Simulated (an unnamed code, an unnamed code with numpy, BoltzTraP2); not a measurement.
# Strain and the band edges of MgO2, part 2 of 2

What does a small strain do to the gap and valleys of MgO2? The cell was relaxed beforehand at this level; its volume lies 3.6 % under that of the starting entry.

unnamed code; DFT PBEsol, scalar-relativistic, plane waves, PAW.

So far. Step 5 (Strained cell: uniform, -0.5 %): The pressure is 2.08 GPa.

## 8. Strained cell: along z, +0.5 %

A stretch along z gives the potentials and stresses for that axis.

input.yaml

```yaml
crystal:
  lattice:
    - [1.5838047804, 0.9144101163, 3.4745695055]
    - [-1.5838047804, 0.9144101163, 3.4745695055]
    - [0.0, -1.8288202326, 3.4745695055]
  atoms:
    - { symbol: Mg, position: [1.0, 0.0, 0.0] }
    - { symbol: O, position: [0.4291422587, 0.4291422587, 0.4291422587] }
    - { symbol: O, position: [0.5708577413, 0.5708577413, 0.5708577413] }
kpoints:
  mp_grid: { grid: [9, 9, 9] }
hamiltonian:
  xc: pbesol
scf:
  occupations: { method: gaussian, width: 0.01 }
  n_extra_bands: 6
output:
  forces: true
  stress: true
  eigenvalues: true
  eigenstates:
    kpoints:
      - [0.5, 0.5, 0.5]
      - [-0.487487289, -0.498201908, -0.498201908]
      - [-0.498201908, -0.487487289, -0.498201908]
      - [-0.498201908, -0.498201908, -0.487487289]
  write_potential: true
  volumetric_format: npy
relax:
  adjacent_minimum: "off"
  f_tol: 0.002
  max_steps: 30
```

On the command line:

```bash
> dft run input.yaml --threads 2 --pin off --max-ram 5120MiB --backend cpu --events-out ev --progress --plain --runs-dir out
```

Numbers of over 12 decimals in the logs are rounded to 6 here.

The log of the run:

```text
[...]
Crystal: 3 atoms, lattice volume = 30.192 Å³
Basis set: ecut = 420 eV, 599 PW (Γ), exchange–correlation on 54×54×54 points (8 copies of the dense FFT grid, shifted against one another)
Bands: 17, of which v1, the nominal top of the filled ones, is band 11 counted from 1 (10 counted from 0)
Symmetry: 12 space group operations
[...]
k-point 84: bands = [... 7 lower, 2.4942, 2.6773, 6.3873, 6.6745, 9.3804, 12.1240, 16.5075, 19.8721, ... 2 higher]
--- Relaxed structure (4 steps of the walk, 4 accepted, 0 SCFs on fresh bases) ---
  F+E_penalty+E_count = -3033.65949128 eV   max|allowed force component| = 6.771e-4 eV/Å
  atoms:
    - { symbol: Mg, position: [1.0, -5.551115123125783e-17, 0.0] }
    - { symbol: O, position: [0.429407, 0.429407, 0.429407] }
    - { symbol: O, position: [0.570593, 0.570593, 0.570593] }
[key lines of the parts left out:]
SCF converged after 2 iterations
Free energy (F): -3033.659491 eV
Fermi energy:    7.958959 eV
P = ⅓ Tr σ = -0.8404 GPa (-8.404 kbar)
```

Wall time 5.5 s (2 threads of Arm Neoverse V1, shared host); peak memory 0.32 GiB.

From the run's Fermi level; bands 1 to 11 are filled. Levels at the listed points:

| k1 | k2 | k3 | band 9 (eV) | band 10 (eV) | band 11 (eV) | band 12 (eV) | band 13 (eV) | band 14 (eV) |
| --- | --- | --- | --- | --- | --- | --- | --- | --- |
| 0.5 | 0.5 | 0.5 | -5.24 | -1.223 | -1.223 | 1.189 | 3.673 | 8.326 |
| -0.4875 | -0.4982 | -0.4982 | -5.241 | -1.228 | -1.223 | 1.192 | 3.678 | 8.328 |
| -0.4982 | -0.4875 | -0.4982 | -5.241 | -1.228 | -1.223 | 1.192 | 3.678 | 8.328 |
| -0.4982 | -0.4982 | -0.4875 | -5.241 | -1.228 | -1.223 | 1.192 | 3.678 | 8.328 |

## 9. Strained cell: along z, -0.5 %

The same strain reversed: the difference of the two runs gives the linear term.

input.yaml: that of step 8 with these lines changed.

```diff
@@ -2,5 +2,5 @@
   lattice:
-    - [1.5838047804, 0.9144101163, 3.4745695055]
-    - [-1.5838047804, 0.9144101163, 3.4745695055]
-    - [0.0, -1.8288202326, 3.4745695055]
+    - [1.5838047804, 0.9144101163, 3.4399966746]
+    - [-1.5838047804, 0.9144101163, 3.4399966746]
+    - [0.0, -1.8288202326, 3.4399966746]
   atoms:
```

The log of the run:

```text
[...]
Crystal: 3 atoms, lattice volume = 29.892 Å³
Basis set: ecut = 420 eV, 599 PW (Γ), exchange–correlation on 54×54×54 points (8 copies of the dense FFT grid, shifted against one another)
Bands: 17, of which v1, the nominal top of the filled ones, is band 11 counted from 1 (10 counted from 0)
Symmetry: 12 space group operations
[...]
k-point 84: bands = [... 7 lower, 2.5681, 2.7356, 6.5258, 6.8056, 9.6317, 12.1953, 16.7868, 19.9787, ... 2 higher]
--- Relaxed structure (4 steps of the walk, 4 accepted, 0 SCFs on fresh bases) ---
  F+E_penalty+E_count = -3033.65956115 eV   max|allowed force component| = 1.256e-3 eV/Å
  atoms:
    - { symbol: Mg, position: [1.0, 0.0, 5.551115123125783e-17] }
    - { symbol: O, position: [0.428878, 0.428878, 0.428878] }
    - { symbol: O, position: [0.571122, 0.571122, 0.571122] }
[key lines of the parts left out:]
SCF converged after 2 iterations
Free energy (F): -3033.659561 eV
Fermi energy:    8.151864 eV
P = ⅓ Tr σ = 0.8503 GPa (8.503 kbar)
```

The job ended after 5.5 s (2 threads; peak memory 0.32 GiB; 10 s of CPU time).

From the run's Fermi level; bands 1 to 11 are filled. Levels at the listed points:

```csv
k1,k2,k3,band 9 (eV),band 10 (eV),band 11 (eV),band 12 (eV),band 13 (eV),band 14 (eV)
0.5,0.5,0.5,-5.375,-1.284,-1.284,1.258,3.551,8.413
-0.4875,-0.4982,-0.4982,-5.376,-1.289,-1.284,1.261,3.557,8.415
-0.4982,-0.4875,-0.4982,-5.376,-1.289,-1.284,1.261,3.557,8.415
-0.4982,-0.4982,-0.4875,-5.376,-1.289,-1.284,1.261,3.557,8.415
```

## 10. Deformation potentials

Levels of different cells share no zero. Differences between bands need none; single edges are taken against the potential at the nuclei and a deep semicore band.

This step: DFT PBEsol, scalar-relativistic, plane waves, PAW (unnamed code with numpy post-processing).

This step gave:

| Property | Result |
| --- | --- |
| conduction volume potential | -1.482 eV, from the deepest semicore band |
| valence volume potential | 3.313 eV, from the deepest semicore band |
| longitudinal constants | 193.3, 193.3, 375 GPa, along x, y and z of the run's Cartesian frame, ions relaxed |
| modulus for uniform scaling (Voigt) | 134.8 GPa |
| bulk modulus | 127.9 GPa |
| volume deformation potential of the gap | -4.795 eV, dE_gap/dlnV |

Central differences at +-0.005; hydro per unit volume strain; mean over a degenerate set; potential at the nuclei: smooth potential under a Gaussian of 0.2 Å, mean over atoms; neither reference gives absolute potentials; axial rows are left out, since a level close to the edge can cross it under strain. Deformation, by row:

```
strain        band           point  kx (Å⁻¹)  ky (Å⁻¹)  kz (Å⁻¹)  dE/d(strain), from the electrostatic potential at the nuclei (eV)  the same from the deepest semicore band (eV)  lowest branch less the mean (eV)  highest branch less the mean (eV)
 hydro  conduction               T         0         0    -0.909                                                             -4.687                                        -1.482                                 -                                  -
 hydro     valence  (0.49,0.5,0.5)     0.021     0.012    -0.899                                                              0.108                                         3.313                                 -                                  -
```

One per cent more volume, by uniform scaling, moves the gap of 2.48 eV by -48 meV.

## 11. What came out

| Item | Value |
| --- | --- |
| conduction volume potential | -1.482 eV, from the deepest semicore band |
| valence volume potential | 3.313 eV, from the deepest semicore band |
| longitudinal constants | 193.3, 193.3, 375 GPa, along x, y and z of the run's Cartesian frame, ions relaxed |
| modulus for uniform scaling (Voigt) | 134.8 GPa |
| bulk modulus | 127.9 GPa |
| volume deformation potential of the gap | -4.795 eV, dE_gap/dlnV |

The gap changes by -4.79 eV per unit of uniform volume strain; no pressure coefficient is given, since the simple scheme used here fails for monoclinic and triclinic cells, for very soft cells and where levels near the edge can cross. Uniform shrinking of the cell opens the gap. Differences between bands need no reference. Shifts of a single edge depend on the reference, and neither one used here is absolute. Heavy hole masses rest on level differences of a few meV, which the changing plane-wave count disturbs at this cutoff; they can be off by a quarter.

[Launcher and loader lines and one remark on files are left out of these logs.]

[Logs are printed without paths, hosts, clocks, repeated set-up lines and the standing remarks that a program may print on its own settings, such as how far it seeks lower states.]

[Hosts, paths, dates, database ids (printed as entryN), source tags and the programs' standing remarks are cut or masked in the printed files.]
